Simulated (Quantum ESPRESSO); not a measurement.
# N K-edge XANES of SrHfN2 (R-3m), part 3 of 4

What does one-electron theory with a core hole give for the N K edge of SrHfN2 (R-3m)?

Quantum ESPRESSO 7.5; X-ray absorption near-edge structure, plane-wave PAW LDA, one-electron final states by a Lanczos continued fraction.

So far. Step 2 (Ground state of the crystal): On this mesh the highest filled and lowest empty levels lie 0.35 eV apart, but the smearing tails reach them, so the set-up went on as for a metal, with the excited electron kept in a neutral cell. Step 3 (Spectrum without a core hole, N atom 3): Main maxima below 24 eV (height): 4.5 eV (1.41), 9.6 eV (2.23), 11.7 eV (1.87), 15.8 eV (0.86) and 22.8 eV (0.77).

## Step 8: Spectrum with XCH, N atom 3

The Lanczos recursion gives the spectrum without computing empty bands; each polarisation needs a run of its own on the full k mesh. xe0 is set between filled and empty states, and states below it are cut, here at the Fermi level, which holds the excited electron. The file of filecore holds the core orbital, taken from the hole-free data set.

The input, xspectra.in:

```
&input_xspectra
   calculation='xanes_dipole', edge='K'
   prefix='x', outdir='tmp', xiabs=3, xe0=13.2588
   xonly_plot=.false., x_save_file='xanes.sav'
   xniter=3000, xcheck_conv=20, xerror=0.005
   xcoordcrys=.false., xepsilon(1)=1, xepsilon(2)=0, xepsilon(3)=0
/
&plot
   xnepoint=413, xemin=-10, xemax=45, terminator=.true., cut_occ_states=.true.
   xgamma=0.4
/
&pseudos
   filecore='../N.wfc'
/
&cut_occ
   cut_desmooth=0.1, cut_stepl=0.05, cut_stepu=0.05, cut_ierror=1e-5
/
6 6 5 0 0 0
```

xspectra_1.in, as its differences from xspectra.in of step 8:

```diff
@@ -5,3 +5,3 @@
    xniter=3000, xcheck_conv=20, xerror=0.005
-   xcoordcrys=.false., xepsilon(1)=1, xepsilon(2)=0, xepsilon(3)=0
+   xcoordcrys=.false., xepsilon(1)=0, xepsilon(2)=1, xepsilon(3)=0
 /
```

xspectra_2.in, as its differences from xspectra_1.in of step 8:

```diff
@@ -5,3 +5,3 @@
    xniter=3000, xcheck_conv=20, xerror=0.005
-   xcoordcrys=.false., xepsilon(1)=0, xepsilon(2)=1, xepsilon(3)=0
+   xcoordcrys=.false., xepsilon(1)=0, xepsilon(2)=0, xepsilon(3)=1
 /
```

On the command line:

```bash
OMP_NUM_THREADS=1 mpirun --oversubscribe --bind-to none -np 4 xspectra.x -nk 4 -in xspectra.in > xspectra.out
```

Output:

```text
     [... banner and references ...]
Reading input_file

     calculation: xanes_dipole

     xepsilon  [cartesian coordinates]:   1.000000   0.000000   0.000000

     xonly_plot: FALSE
        => complete calculation: Lanczos + spectrum plot

     filecore (core-wavefunction file): ../N.wfc

     main plot parameters:
        cut_occ_states: TRUE
        gamma_mode:  constant
        -> using xgamma [eV]:  0.40
        xemin [eV]: -10.00
        xemax [eV]:  45.00
        xnepoint:  413
        xe0 [eV]:  13.258800 (energy zero read in input file)

     WARNING: variable ef_r is obsolete

                      Reading SCF save directory: x.save

     tmp/x.save/

     Exchange-correlation= PZ
                           (   1   1   0   0   0   0   0)

     G-vector sticks info

                           Getting the Fermi energy

     From SCF save directory:
        ehomo [eV]:   13.5969 (highest occupied level)
        elumo [eV]:   13.6254 (lowest occupied level)
        ef    [eV]:   13.5969

     -> ef (in eV) will be written in x_save_file

                           Energy zero of the spectrum

     -> ef will NOT be used as energy zero of the spectrum
       (because xe0 read in input file)

     G-vector sticks info

     bravais-lattice index     =            0
     lattice parameter (alat)  =      10.9869  a.u.
     unit-cell volume          =    1169.9055 (a.u.)^3
     number of atoms/cell      =           12
     number of atomic types    =            4
     number of electrons       =        97.00
     number of Kohn-Sham states=           60
     kinetic-energy cutoff     =      46.0000  Ry
     charge density cutoff     =     370.0000  Ry
     Exchange-correlation= PZ
                           (   1   1   0   0   0   0   0)

     celldm(1)=  10.986906  celldm(2)=   0.000000  celldm(3)=   0.000000
     celldm(4)=   0.000000  celldm(5)=   0.000000  celldm(6)=   0.000000

     crystal axes: (cart. coord. in units of alat)
               a(1) = (   0.000000   1.000000   0.000000 )
               a(2) = (   0.866025   0.500000   0.000000 )
               a(3) = (  -0.288675  -0.166667  -1.018577 )

     reciprocal axes: (cart. coord. in units 2 pi/alat)
               b(1) = ( -0.577350  1.000000  0.000000 )
               b(2) = (  1.154701  0.000000 -0.327254 )
               b(3) = (  0.000000  0.000000 -0.981762 )

     PseudoPot. #1 for Hf:     Pseudo is Projector augmented-wave + core cor, Zval = 12.0

     PseudoPot. #2 for Sr:     Pseudo is Projector augmented-wave + core cor, Zval = 10.0

     ../pp/N.lda-n-kjpaw-1sch.UPF
     Pseudo is Projector augmented-wave + core cor, Zval =  6.0
     Shape of augmentation charge: PSQ
     Using radial grid of 1085 points,  4 beta functions with:
                l(1) =   0
                l(2) =   0
                l(3) =   1
                l(4) =   1
     Q(r) pseudized with 0 coefficients

     ../pp/N.lda-n-kjpaw.UPF
     Pseudo is Projector augmented-wave + core cor, Zval =  5.0
     Shape of augmentation charge: PSQ
     Using radial grid of 1085 points,  4 beta functions with:
                l(1) =   0
                l(2) =   0
                l(3) =   1
                l(4) =   1
     Q(r) pseudized with 0 coefficients

     atomic species   valence    mass     pseudopotential
     Hf               12.00     1.00000     Hf( 1.00)
     Sr               10.00     1.00000     Sr( 1.00)
     N0                6.00     1.00000     N ( 1.00)
     N                 5.00     1.00000     N ( 1.00)

      2 Sym. Ops. (no inversion) found

   Cartesian axes

     site n.     atom                  positions (alat units)
         1        Hf     tau(   1) = (   0.2886751   0.1666667  -0.5092886  )
         2        Hf     tau(   2) = (   0.5773503   0.6666667  -0.5092886  )
         3        Hf     tau(   3) = (   0.0000000   0.6666667  -0.5092886  )
         4        Sr     tau(   4) = (   0.0000000   0.0000000   0.0000000  )
         5        Sr     tau(   5) = (   0.2886751   0.5000000   0.0000000  )
[...]
11        N      tau(  11) = (  -0.0000000   0.3333333  -0.3077162  )
        12        N      tau(  12) = (   0.2886751   0.8333333  -0.3077162  )

     number of k points=   180  Marzari-Vanderbilt smearing, width (Ry)=  0.0150

     Number of k-points >= 100: set verbosity='high' to print them.

     Dense  grid:   140509 G-vectors     FFT dimensions: (  72,  72,  75)

     Smooth grid:    49317 G-vectors     FFT dimensions: (  48,  48,  54)

     The potential is recalculated from file :
     tmp/x.save/charge-density

     Starting wfcs are   78 atomic wfcs
     Checking if some PAW data can be deallocated...

               Reading core wavefunction file for the absorbing atom

     ../N.wfc successfully read

                              Attributing the PAW radii
                     for the absorbing atom [units: Bohr radius]

        PAW proj 1: r_paw(l= 0)= 1.95  (1.5*r_cut)
        PAW proj 2: r_paw(l= 0)= 1.95  (1.5*r_cut)
        PAW proj 3: r_paw(l= 1)= 2.03  (1.5*r_cut)
        PAW proj 4: r_paw(l= 1)= 2.03  (1.5*r_cut)

        NB: The calculation will not necessary use all these r_paw values.
            - For a edge in the electric-dipole approximation,
              only the r_paw(l=1) values are used.
            - For a K edge in the electric-quadrupole approximation,
              only the r_paw(l=2) values are used.

            - For a L2 or L3 edge in the electric-quadrupole approximation,

              all projectors (s, p and d) are used.

     init_gipaw_1: projectors nearly linearly dependent:
     ntyp =  1, l/n1/n2 =  1 2 1  0.99844457
     init_gipaw_1: projectors nearly linearly dependent:
     ntyp =  1, l/n1/n2 =  2 2 1  0.99883522

                          Starting XANES calculation
                     in the electric dipole approximation

     Method of calculation based on the Lanczos recursion algorithm
        - STEP 1: Construction of a kpoint-dependent Lanczos basis,
          in which the Hamiltonian is tridiagonal (each 'iter'
          corresponds to the calculation of one more Lanczos vector)
        - STEP 2: Calculation of the cross-section as a continued fraction
          averaged over the k-points.

     ... Begin STEP 1 ...

        Radial transition matrix element(s) used in the calculation of the
        initial vector of the Lanczos basis (|tilde{phi}_abs> normalized)
        | For PAW proj. (l=1) #1: radial matrix element =   0.185967535
        | For PAW proj. (l=1) #2: radial matrix element =   0.225510362

NB: the    45 k-point are not all listed below because npool=  4
        |-------------------------------------------------------------
        ! k-point #     1:  ( 0.0000,  0.0000,  0.0000),  0.0111,   1
        |-------------------------------------------------------------
 okvan= T
        |   Norm of the initial Lanczos vector: 0.14955490E+00
        |   Estimated error at iter     20:   1.00728081
        |   Estimated error at iter     40:   0.60495563
        |   Estimated error at iter     60:   0.18957366
        |   Estimated error at iter     80:   0.19961844
        |   Estimated error at iter    100:   0.10930409
[...]
!   => CONVERGED at iter    380 with error=  0.00477138
        |-------------------------------------------------------------
        ! k-point #     2:  ( 0.0000,  0.0000, -0.1964),  0.0111,   1
        |-------------------------------------------------------------
 okvan= T
        |   Norm of the initial Lanczos vector: 0.14955487E+00
[...]
!   => CONVERGED at iter    440 with error=  0.00445193
        |-------------------------------------------------------------
     [... 42 further k-points ...]
        ! k-point #    45:  ( 0.2887,  0.1667, -0.8945),  0.0111,   1
        |-------------------------------------------------------------
 okvan= T
        |   Norm of the initial Lanczos vector: 0.14955472E+00
[...]
|   Estimated error at iter    420:   0.01311919
        |   Estimated error at iter    440:   0.01062672
        |   Estimated error at iter    460:   0.00992052
        !   => CONVERGED at iter    480 with error=  0.00453969

     Results of STEP 1 successfully written in x_save_file
     x_save_file name:
     ->  xanes.sav
     x_save_file version:  2

     ... End STEP 1 ...

     ... Begin STEP 2 ...

     The spectrum is calculated using the following parameters:
        xe0 [eV]:   13.2588
        the occupied states are elimintate from the spectrum
        xemin [eV]: -10.00
        xemax [eV]:  45.00
        xnepoint:  413
        constant broadening parameter [eV]:    0.400
        Core level energy [eV]:  -409.9
         (from electron binding energy of neutral atoms in X-ray data booklet)

     Cross-section successfully written in xanes.dat

     ... End STEP 2 ...

                                END JOB XSpectra
```

Wall time 6.7 min (4 MPI ranks of Arm Neoverse V2, shared host); peak memory 0.21 GiB; 27 min of CPU time.

The N K spectrum, N atom 3, excited-electron core hole (neutral cell) (energy from the energy zero of the input (xe0, at the border of filled and empty states); intensity scaled to a mean of 1 over the first 20 eV; the points at xe0, where the cut of filled states can leave a spike, are interpolated; polarised curves are means over the symmetry-equivalent atoms):

```
E (eV)  isotropic  ε ⊥ c  ε ∥ c
  -2.0       0.06   0.06   0.06
  -1.5       0.07   0.07   0.07
  -1.0       0.10   0.09   0.10
  -0.5       0.15   0.14   0.16
   0.0       0.29   0.27   0.33
   0.5       0.47   0.43   0.55
   1.0       0.70   0.65   0.79
   1.5       0.88   0.85   0.95
   2.0       1.22   1.21   1.24
   2.5       1.51   1.59   1.34
   3.0       1.66   1.78   1.43
   3.5       1.50   1.58   1.35
   4.0       1.17   1.16   1.19
   4.5       1.03   0.90   1.27
   5.0       1.17   1.07   1.39
   5.5       1.49   1.50   1.46
   6.0       1.78   1.90   1.54
   6.5       1.81   1.95   1.52
   7.0       1.84   1.91   1.70
   7.5       1.97   1.95   2.02
   8.0       2.13   2.10   2.20
   8.5       1.85   1.92   1.71
   9.0       1.43   1.56   1.18
   9.5       1.23   1.30   1.08
  10.0       1.33   1.42   1.15
  10.5       1.17   1.19   1.13
  11.0       0.92   0.89   0.98
  11.5       0.72   0.67   0.80
  12.0       0.57   0.56   0.60
  12.5       0.55   0.52   0.60
  13.0       0.56   0.56   0.57
  13.5       0.54   0.55   0.53
  14.0       0.61   0.57   0.67
  14.5       0.70   0.62   0.87
  15.0       0.70   0.67   0.76
  15.5       0.62   0.60   0.65
  16.0       0.44   0.36   0.61
  16.5       0.37   0.27   0.57
  17.0       0.37   0.27   0.56
  17.5       0.40   0.32   0.56
  18.0       0.47   0.39   0.64
  18.5       0.51   0.46   0.60
  19.0       0.58   0.59   0.58
  19.5       0.62   0.64   0.57
  20.0       0.63   0.66   0.57
  20.5       0.69   0.73   0.60
  21.0       0.73   0.74   0.70
  21.5       0.79   0.74   0.89
  22.0       0.77   0.79   0.73
  22.5       0.72   0.79   0.59
  23.0       0.69   0.77   0.54
  23.5       0.65   0.70   0.56
  24.0       0.74   0.77   0.70
  24.5       0.89   0.95   0.79
  25.0       0.92   0.99   0.79
  25.5       0.94   1.06   0.71
  26.0       1.06   1.24   0.70
  26.5       1.32   1.54   0.88
  27.0       1.29   1.39   1.07
  27.5       0.92   0.90   0.96
  28.0       0.74   0.69   0.85
  28.5       0.69   0.63   0.82
  29.0       0.63   0.58   0.72
  29.5       0.60   0.57   0.66
  30.0       0.56   0.53   0.63
  30.5       0.52   0.47   0.61
  31.0       0.53   0.47   0.64
  31.5       0.58   0.52   0.70
  32.0       0.54   0.50   0.63
```

Main maxima below 24 eV (height): 3.1 eV (1.67), 8.0 eV (2.14), 10.0 eV (1.33), 14.7 eV (0.71) and 21.6 eV (0.80). 

The total-energy difference is 399.44 eV. One term is added: -7.76 eV, since the hole is spin-paired here and a spin-polarised one costs that much less in the free atom (computed apart). The photon energy is then 391.68 eV. The functional leaves an error in such absolute values: in the free atom LDA prices this hole 3.5 eV below PBE (computed apart), and PBE is itself good to a few eV.

## Step 9: Another broadening

The final state's lifetime shortens with energy, so measured features broaden above the edge; the saved Lanczos coefficients are redrawn with a width that grows.

The input, xspectra_plot.in:

```
&input_xspectra
   calculation='xanes_dipole', edge='K'
   prefix='x', outdir='tmp', xiabs=3, xe0=13.2588
   xonly_plot=.true., x_save_file='xanes.sav'
   xniter=3000, xcheck_conv=20, xerror=0.005
   xcoordcrys=.false., xepsilon(1)=1, xepsilon(2)=0, xepsilon(3)=0
/
&plot
   xnepoint=413, xemin=-10, xemax=45, terminator=.true., cut_occ_states=.true.
   gamma_mode='variable', gamma_energy(1)=4, gamma_energy(2)=25, gamma_value(1)=0.3, gamma_value(2)=2.5
/
&pseudos
   filecore='../N.wfc'
/
&cut_occ
   cut_desmooth=0.1, cut_stepl=0.05, cut_stepu=0.05, cut_ierror=1e-5
/
6 6 5 0 0 0
```

On the command line:

```bash
OMP_NUM_THREADS=1 xspectra.x -in xspectra_plot.in > xspectra_plot.out
```

Output:

```text
     [... banner and references ...]
Reading input_file
     -------------------------------------------------------------------------

     calculation: xanes_dipole

     xonly_plot: TRUE
        => only the spectrum plot

     main plot parameters:
        cut_occ_states: TRUE
        gamma_mode:  variable
        -> first, constant up to point ( 4.00, 0.30) [eV]
        -> then, linear up to point (25.00, 2.50) [eV]
        -> finally, constant up to xemax
        xemin [eV]: -10.00
        xemax [eV]:  45.00
        xnepoint:  413
[...]
xemin [eV]: -10.00
        xemax [eV]:  45.00
        xnepoint:  413
        energy-dependent broadening parameter:
         -> first, constant up to point ( 4.00, 0.30) [eV]
         -> then, linear up to point (25.00, 2.50) [eV]
         -> finally, constant up to xemax
        Core level energy [eV]:  -409.9
         (from electron binding energy of neutral atoms in X-ray data booklet)

     Cross-section successfully written in xanes.dat

     -------------------------------------------------------------------------
                                END JOB XSpectra
     -------------------------------------------------------------------------
[key lines of the parts left out:]
Fermi level [eV]:  13.5969
```

Wall time 7.8 s (1 MPI rank); peak memory 0.05 GiB.

With a Lorentzian half width 0.3 eV up to 4 eV, rising linearly to 2.5 eV at 25 eV, the maxima are 3.1 eV (1.75) and 7.8 eV (1.85).

(Part 3 of 4 ends here.)

[Banner, clock and machine lines of the logs are left out without a mark of their own.]

[Logs are printed without paths, hosts, clocks, repeated set-up lines and the standing remarks that a program may print on its own settings, such as how far it seeks lower states.]

[Hosts, paths, dates, database ids (printed as entryN), source tags and the programs' standing remarks are cut or masked in the printed files.]

[Lists of maxima count a maximum above −3 eV only where it reaches 4 % of the highest in the window and stands out from its surroundings by 2 % of it (1.5 % where it reaches 55 %); shoulders and weaker maxima are passed over, and of the rest the first, up to two pre-edge ones and the few strongest are named.]
